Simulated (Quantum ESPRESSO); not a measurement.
## Fixed-spin-moment curve of GdIn

Aim: the energy of GdIn as a function of the total spin moment of its primitive cell.

Calculated with Quantum ESPRESSO 7.5; PBE with U = 4.8 eV on Gd f (atomic projectors); plane waves with SSSP 1.3 efficiency PBE potentials, no spin-orbit coupling.

### 1. Starting point

The structure is tetragonal, space group P4/mmm (No. 123). The conventional cell has a = 3.830 Å, b = 3.830 Å, c = 3.640 Å, α = 90.00°, β = 90.00°, γ = 90.00°. Nearest to Gd lie 8 In at 3.26 Å and 2 Gd at 3.64 Å. In has 8 Gd at 3.26 Å and 2 In at 3.64 Å nearest. Farther neighbours are not listed.

The cell comes from the Crystallography Open Database.

### 2. The free run

The input, pw.in:

```
&CONTROL
  calculation = 'scf'
  prefix = 'pwscf'
  outdir = './tmp'
  pseudo_dir = './pseudo'
  disk_io = 'nowf'
/
&SYSTEM
  ibrav = 0
  celldm(1) = 8
  nat = 2
  ntyp = 2
  ecutwfc = 50
  ecutrho = 400
  nbnd = 26
  occupations = 'smearing'
  smearing = 'fd'
  degauss = 0.00367493
  nspin = 2
  starting_magnetization(1) = 0.3889
  starting_magnetization(2) = 0
/
&ELECTRONS
  conv_thr = 4d-09
  electron_maxstep = 150
  mixing_beta = 0.3
/
ATOMIC_SPECIES
Gd    157.2500 Gd.paw.z_18.atompaw.wentzcovitch.v1.2.upf
In    114.8180 In.pbe-dn-rrkjus_psl.0.2.2.UPF
CELL_PARAMETERS alat
   0.9047063821646    0.0000000000000    0.0000000000000
   0.0000000000000    0.9047063821646    0.0000000000000
   0.0000000000000    0.0000000000000    0.8598253867047
ATOMIC_POSITIONS crystal
Gd      0.0000000000    0.0000000000    0.0000000000
In      0.5000000000    0.5000000000    0.5000000000
K_POINTS automatic
8 8 8 0 0 0
HUBBARD {atomic}
U Gd-4f 4.8000
```

The run is started by

```
OMP_NUM_THREADS=1 mpirun -n 2 pw.x -nk 2 -in pw.in > pw.out
```

The log of the run:

```text
Program PWSCF v.7.5 starts

     file Gd.paw.z_18.atompaw.wentzcovitch.v1.2.upf: wavefunction(s)  6S 0P 5D 0D 4F 0F renormalized
     file In.pbe-dn-rrkjus_psl.0.2.2.UPF: wavefunction(s)  5S renormalized
     Message from routine setup:
     using ibrav=0 with symmetry is DISCOURAGED, use correct ibrav instead

     K-points division:     npool     =       2
     Subspace diagonalization in iterative solution of the eigenvalue problem:

     G-vector sticks info
     --------------------
     sticks:   dense  smooth     PW     G-vecs:    dense   smooth      PW
     Sum        1669     845    253                48623    17211    2941

     Using Slab Decomposition

     bravais-lattice index     =            0
     lattice parameter (alat)  =       8.0000  a.u.
     unit-cell volume          =     360.3259 (a.u.)^3
     number of atoms/cell      =            2
     number of atomic types    =            2
     number of electrons       =        31.00
     number of Kohn-Sham states=           26
     kinetic-energy cutoff     =      50.0000  Ry
     charge density cutoff     =     400.0000  Ry
     scf convergence threshold =      4.0E-09
     mixing beta               =       0.3000
     number of iterations used =            8  plain     mixing
     Exchange-correlation= PBE
                           (   1   4   3   4   0   0   0)
     Hubbard projectors: atomic
     Hubbard parameters of DFT+U (Dudarev formulation) in eV:
     U(Gd-4f) =  4.8000

     Internal variables: lda_plus_u =T, lda_plus_u_kind = 0

     Internal variables: orbital_resolved =F, hub_pot_fix =F, apply_U = F

     celldm(1)=   8.000000  celldm(2)=   0.000000  celldm(3)=   0.000000
     celldm(4)=   0.000000  celldm(5)=   0.000000  celldm(6)=   0.000000

     crystal axes: (cart. coord. in units of alat)
               a(1) = (   0.904706   0.000000   0.000000 )
               a(2) = (   0.000000   0.904706   0.000000 )
               a(3) = (   0.000000   0.000000   0.859825 )

     reciprocal axes: (cart. coord. in units 2 pi/alat)
               b(1) = (  1.105331  0.000000  0.000000 )
               b(2) = (  0.000000  1.105331  0.000000 )
               b(3) = (  0.000000  0.000000  1.163027 )

     PseudoPot. # 1 for Gd read from file:
     Gd.paw.z_18.atompaw.wentzcovitch.v1.2.upf
     Pseudo is Projector augmented-wave + core cor, Zval = 18.0
     Generated using ATOMPAW code
     Shape of augmentation charge: BESSEL
     Using radial grid of 1110 points,  8 beta functions with:
                l(1) =   0
                l(2) =   0
                l(3) =   1
                l(4) =   1
                l(5) =   2
                l(6) =   2
                l(7) =   3
                l(8) =   3
     Q(r) pseudized with 0 coefficients

     PseudoPot. # 2 for In read from file:
     In.pbe-dn-rrkjus_psl.0.2.2.UPF
     Pseudo is Ultrasoft + core correction, Zval = 13.0
     Generated using "atomic" code by A. Dal Corso  v.5.0.99 svn rev. 10869
     Using radial grid of 1241 points,  6 beta functions with:
                l(1) =   0
                l(2) =   0
                l(3) =   1
                l(4) =   1
                l(5) =   2
                l(6) =   2
     Q(r) pseudized with 0 coefficients

     atomic species   valence    mass     pseudopotential
     Gd               18.00   157.25000     Gd( 1.00)
     In               13.00   114.81800     In( 1.00)

     Starting magnetic structure
     atomic species   magnetization
     Gd              0.389
     In              0.000

     16 Sym. Ops., with inversion, found

   Cartesian axes

     site n.     atom                  positions (alat units)
         1        Gd     tau(   1) = (   0.0000000   0.0000000   0.0000000  )
         2        In     tau(   2) = (   0.4523532   0.4523532   0.4299127  )

     number of k points=    75  Fermi-Dirac smearing, width (Ry)=  0.0037
                       cart. coord. in units 2pi/alat
        k(    1) = (   0.0000000   0.0000000   0.0000000), wk =   0.0019531
        k(    2) = (   0.0000000   0.0000000   0.1453784), wk =   0.0039062
        k(    3) = (   0.0000000   0.0000000   0.2907567), wk =   0.0039062
        k(    4) = (   0.0000000   0.0000000   0.4361351), wk =   0.0039062
        k(    5) = (   0.0000000   0.0000000  -0.5815134), wk =   0.0019531
        [... 70 further k-points ...]

     Dense  grid:    48623 G-vectors     FFT dimensions: (  48,  48,  45)

     Smooth grid:    17211 G-vectors     FFT dimensions: (  36,  36,  32)

     Generating pointlists ...
     new r_m :   0.3179 (alat units)  2.5435 (a.u.) for type    1
     new r_m :   0.3179 (alat units)  2.5435 (a.u.) for type    2

     Initial potential from superposition of free atoms

     starting charge      30.9911, renormalised to      31.0000

     STARTING HUBBARD OCCUPATIONS:

     =================== HUBBARD OCCUPATIONS ===================
     ------------------------ ATOM    1 ------------------------
     Tr[ns(  1)] (up, down, total) =   7.00000  0.00000  7.00000
     Atomic magnetic moment for atom   1 =   7.00000
     [... lines left out ...]
     Number of occupied Hubbard levels =    7.0000

     Atomic wfc used for Hubbard projectors are NOT orthogonalized

     Starting wfcs are   41 randomized atomic wfcs
     Checking if some PAW data can be deallocated...

     Self-consistent Calculation

     iteration #  1     ecut=    50.00 Ry     beta= 0.30
     Davidson diagonalization with overlap
     ethr =  1.00E-02,  avg # of iterations =  3.9

     =================== HUBBARD OCCUPATIONS ===================
     ------------------------ ATOM    1 ------------------------
     Tr[ns(  1)] (up, down, total) =   7.00911  0.04022  7.04933
     Atomic magnetic moment for atom   1 =   6.96889
     [... lines left out ...]
     Number of occupied Hubbard levels =    7.0493

     Threshold (ethr) on eigenvalues was too large:
     Diagonalizing with lowered threshold

     Davidson diagonalization with overlap
     ethr =  8.12E-04,  avg # of iterations =  1.9

     total energy              =    -828.77658643 Ry
     estimated scf accuracy    <       0.25465336 Ry

     total magnetization       =     7.84 Bohr mag/cell
     absolute magnetization    =     7.88 Bohr mag/cell

     iteration #  2     ecut=    50.00 Ry     beta= 0.30
     Davidson diagonalization with overlap
     ethr =  8.21E-04,  avg # of iterations =  1.8

     total energy              =    -828.89363951 Ry
     estimated scf accuracy    <       0.12648480 Ry

     total magnetization       =     7.72 Bohr mag/cell
     absolute magnetization    =     7.78 Bohr mag/cell

     iteration #  3     ecut=    50.00 Ry     beta= 0.30
     Davidson diagonalization with overlap
     ethr =  4.08E-04,  avg # of iterations =  1.9

     total energy              =    -828.90232288 Ry
     estimated scf accuracy    <       0.00397938 Ry

     total magnetization       =     7.51 Bohr mag/cell
     absolute magnetization    =     7.60 Bohr mag/cell

     [... further iterations left out ...]

     iteration # 11     ecut=    50.00 Ry     beta= 0.30
     Davidson diagonalization with overlap
     ethr =  1.74E-10,  avg # of iterations =  4.5

     total energy              =    -828.90445503 Ry
     estimated scf accuracy    <       0.00000002 Ry

     total magnetization       =     7.34 Bohr mag/cell
     absolute magnetization    =     7.44 Bohr mag/cell

     iteration # 12     ecut=    50.00 Ry     beta= 0.30
     Davidson diagonalization with overlap
     ethr =  5.86E-11,  avg # of iterations =  4.2

     total energy              =    -828.90445510 Ry
     estimated scf accuracy    <          9.1E-09 Ry

     total magnetization       =     7.34 Bohr mag/cell
     absolute magnetization    =     7.44 Bohr mag/cell

     iteration # 13     ecut=    50.00 Ry     beta= 0.30
     Davidson diagonalization with overlap
     ethr =  2.93E-11,  avg # of iterations =  3.4

     total energy              =    -828.90445512 Ry
     estimated scf accuracy    <          5.9E-09 Ry

     total magnetization       =     7.34 Bohr mag/cell
     absolute magnetization    =     7.44 Bohr mag/cell

     iteration # 14     ecut=    50.00 Ry     beta= 0.30
     Davidson diagonalization with overlap
     ethr =  1.90E-11,  avg # of iterations =  2.7

     Magnetic moment per site  (integrated on atomic sphere of radius R)
     atom   1 (R=0.318)  charge= 15.9896  magn=  7.2141
     atom   2 (R=0.318)  charge= 11.9090  magn= -0.0414

     End of self-consistent calculation

     =================== HUBBARD OCCUPATIONS ===================
     ------------------------ ATOM    1 ------------------------
     Tr[ns(  1)] (up, down, total) =   7.01071  0.02407  7.03478
     Atomic magnetic moment for atom   1 =   6.98664
     [... lines left out ...]
     Number of occupied Hubbard levels =    7.0348

     Number of k-points >= 100: set verbosity='high' to print the bands.

     the Fermi energy is    12.8890 ev

!    total energy              =    -828.90445513 Ry
     estimated scf accuracy    <          6.1E-10 Ry
     smearing contrib. (-TS)   =      -0.00089400 Ry
     internal energy E=F+TS    =    -828.90356113 Ry

     The total energy is F=E-TS. E is the sum of the following terms:
     one-electron contribution =    -135.41312070 Ry
     hartree contribution      =      92.68861747 Ry
     xc contribution           =     -71.31140614 Ry
     ewald contribution        =    -249.28965577 Ry
     Hubbard energy            =       0.00233636 Ry
     one-center paw contrib.   =    -465.58033234 Ry

     total magnetization       =     7.34 Bohr mag/cell
     absolute magnetization    =     7.44 Bohr mag/cell

     convergence has been achieved in  14 iterations

=------------------------------------------------------------------------------=
   JOB DONE.
=------------------------------------------------------------------------------=
```

Run time: 1.9 min. Hardware: 2 MPI ranks of Arm Neoverse V2, shared host; peak memory 0.75 GiB.

Spin moment in the atom's sphere by atom:

| atom | spin moment in the atom's sphere (μB) |
| --- | --- |
| Gd1 | 7.21 |
| In2 | -0.04 |

Numbers from this step:

```
smearing term TS       : 0.01216 eV
magnetization          : 7.337 μB
absolute magnetization : 7.444 μB
final state            : ferromagnetic
```

### 3. Moment fixed at 0 μB

The two spin channels are filled to separate Fermi energies, so that the total moment meets the target. Half of the up one less the down one is the slope dE/dM.

Edit pw.in of step 2 so:

```diff
@@ -14,3 +14,3 @@
   ecutrho = 400
-  nbnd = 26
+  nbnd = 28
   occupations = 'smearing'
@@ -19,4 +19,5 @@
   nspin = 2
-  starting_magnetization(1) = 0.3889
+  starting_magnetization(1) = 0.0194
   starting_magnetization(2) = 0
+  tot_magnetization = 0
 /
```

The log of the run:

```text
     [... lines left out ...]
Program PWSCF v.7.5 starts
     [... lines left out ...]
     number of atoms/cell      =            2
     [... lines left out ...]
     number of electrons       =        31.00 (up:  15.50, down:  15.50)
     number of Kohn-Sham states=           28
     kinetic-energy cutoff     =      50.0000  Ry
     charge density cutoff     =     400.0000  Ry
     scf convergence threshold =      4.0E-09
     [... lines left out ...]
     16 Sym. Ops., with inversion, found
     [... lines left out ...]
     number of k points=    75  Fermi-Dirac smearing, width (Ry)=  0.0037
     [... lines left out ...]
     iteration #100     ecut=    50.00 Ry     beta= 0.30
     [... lines left out ...]
[key lines of the parts left out:]
total energy              =    -828.24950357 Ry
total magnetization       =     0.00 Bohr mag/cell
```

Elapsed: 11 min, on 2 MPI ranks; peak memory 0.76 GiB.

Residual by cycle:

cycle, log10 residual and a bar from the least value:
```
        1        1.7 ##############################
       10        0.8 ######################
       19       -0.3 ##############
       28       -0.4 #############
       37       -0.9 #########
       46       -1.3 ######
       54       -1.9 #
       63       -2.0 
       72       -1.0 ########
       81       -1.4 ####
       90       -1.5 ####
       99       -2.0
```

The run was cut off at its time limit.

After 99 cycles the residual stands at 0.011.

### 4. Moment fixed at 1.651 μB

Edit pw.in of step 3 so:

```diff
@@ -19,5 +19,5 @@
   nspin = 2
-  starting_magnetization(1) = 0.0194
+  starting_magnetization(1) = 0.0917
   starting_magnetization(2) = 0
-  tot_magnetization = 0
+  tot_magnetization = 1.651
 /
```

The log of the run:

```text
     [... lines left out ...]
Program PWSCF v.7.5 starts
     [... lines left out ...]
     number of atoms/cell      =            2
     [... lines left out ...]
     number of electrons       =        31.00 (up:  16.33, down:  14.67)
     number of Kohn-Sham states=           28
     kinetic-energy cutoff     =      50.0000  Ry
     charge density cutoff     =     400.0000  Ry
     scf convergence threshold =      4.0E-09
     [... lines left out ...]
     16 Sym. Ops., with inversion, found
     [... lines left out ...]
     number of k points=    75  Fermi-Dirac smearing, width (Ry)=  0.0037
     [... lines left out ...]
     iteration # 83     ecut=    50.00 Ry     beta= 0.30
     [... lines left out ...]
[key lines of the parts left out:]
total energy              =    -828.38485197 Ry
total magnetization       =     1.65 Bohr mag/cell
```

Elapsed: 9.9 min, on 2 MPI ranks; peak memory 0.76 GiB.

Residual by cycle:

cycle, log10 residual and a bar from the least value:
```
        1        1.7 ##############################
        8        0.9 #########################
       16        0.0 ###################
       23       -0.4 ################
       30       -2.9 
       38       -2.9 
       45       -2.8 
       53       -2.5 ###
       60       -2.2 #####
       67       -2.5 ##
       75       -2.6 ##
       82       -2.8 #
```

The run was cut off at its time limit.

After 82 cycles the residual stands at 0.0015.

### 5. Moment fixed at 3.301 μB

Edit pw.in of step 4 so:

```diff
@@ -14,3 +14,3 @@
   ecutrho = 400
-  nbnd = 28
+  nbnd = 29
   occupations = 'smearing'
@@ -19,5 +19,5 @@
   nspin = 2
-  starting_magnetization(1) = 0.0917
+  starting_magnetization(1) = 0.1834
   starting_magnetization(2) = 0
-  tot_magnetization = 1.651
+  tot_magnetization = 3.301
 /
```

The log of the run:

```text
     [... lines left out ...]
Program PWSCF v.7.5 starts
     [... lines left out ...]
     number of atoms/cell      =            2
     [... lines left out ...]
     number of electrons       =        31.00 (up:  17.15, down:  13.85)
     number of Kohn-Sham states=           29
     kinetic-energy cutoff     =      50.0000  Ry
     charge density cutoff     =     400.0000  Ry
     scf convergence threshold =      4.0E-09
     [... lines left out ...]
     16 Sym. Ops., with inversion, found
     [... lines left out ...]
     number of k points=    75  Fermi-Dirac smearing, width (Ry)=  0.0037
     [... lines left out ...]
     iteration # 17     ecut=    50.00 Ry     beta= 0.30
     [... lines left out ...]
     Magnetic moment per site  (integrated on atomic sphere of radius R)
     atom   1 (R=0.318)  charge= 16.1143  magn=  5.8264
     atom   2 (R=0.318)  charge= 11.8822  magn= -0.8260
     [... lines left out ...]
     Tr[ns(  1)] (up, down, total) =   7.00977  0.09350  7.10327
     [... lines left out ...]
     the spin up/dw Fermi energies are    10.9178   14.4068 ev
!    total energy              =    -828.64616387 Ry
     estimated scf accuracy    <          2.4E-09 Ry
     smearing contrib. (-TS)   =      -0.00065147 Ry
     [... lines left out ...]
     total magnetization       =     3.30 Bohr mag/cell
     absolute magnetization    =     9.46 Bohr mag/cell
     convergence has been achieved in  17 iterations
```

Wall time 2.1 min (2 MPI ranks); peak memory 0.76 GiB; 4.1 min of CPU time.

Read from the output:

```yaml
magnetization: 3.301 μB
absolute_magnetization: 9.458 μB
half_the_difference_of_the_two_fermi_energies: -1744 meV
largest_moment: 5.826 μB
```

### 6. All moments

The runs not shown differ in the target, the start and the number of states alone. The point at 7.34 μB is the free run, entered with slope zero.

Energy over the lowest against total spin moment:

| total spin moment (μB a cell) | energy over the lowest (meV a cell) |
| --- | --- |
| 3.30 | 3514 |
| 4.95 | 1327 |
| 6.60 | 175 |
| 7.34 | 0 |
| 8.25 | 190 |
| 9.90 | 1446 |

Table of dE/dM by total spin moment:

| total spin moment (μB a cell) | dE/dM (meV/μB) |
| --- | --- |
| 3.30 | -1744 |
| 4.95 | -998 |
| 6.60 | -462 |
| 7.34 | 0 |
| 8.25 | 400 |
| 9.90 | 1053 |

The largest site moment by total spin moment:

| total spin moment (μB a cell) | largest site moment (μB) |
| --- | --- |
| 3.30 | 5.83 |
| 4.95 | 6.31 |
| 6.60 | 6.88 |
| 7.34 | 7.21 |
| 8.25 | 7.54 |
| 9.90 | 8.01 |

### 7. Outcome

```json
{"moment of the free run": "7.34 μB a cell", "ΔE/ΔM² from the lowest point to 8.25 and to 6.60 μB": "226 and 326 meV/μB²"}
```

The points show one minimum alone. No converged point was had at 0 and 1.651 μB. The cell holds one seeded atom, so opposed orders, which may lie lower, cannot form in it. The 4f shell is half filled, so the spin-only picture is fair.

[Logs and program files are shortened in this print: banners, set-up blocks, solver, clock and traceback lines can be left out without a mark of their own.]

[Logs are printed without paths, hosts, clocks, repeated set-up lines and the standing remarks that a program may print on its own settings, such as how far it seeks lower states.]

[Hosts, paths, dates, database ids (printed as entryN), source tags and the programs' standing remarks are cut or masked in the printed files.]

[Where a cell is said to come from a database of computed structures, the database is the Materials Project.]
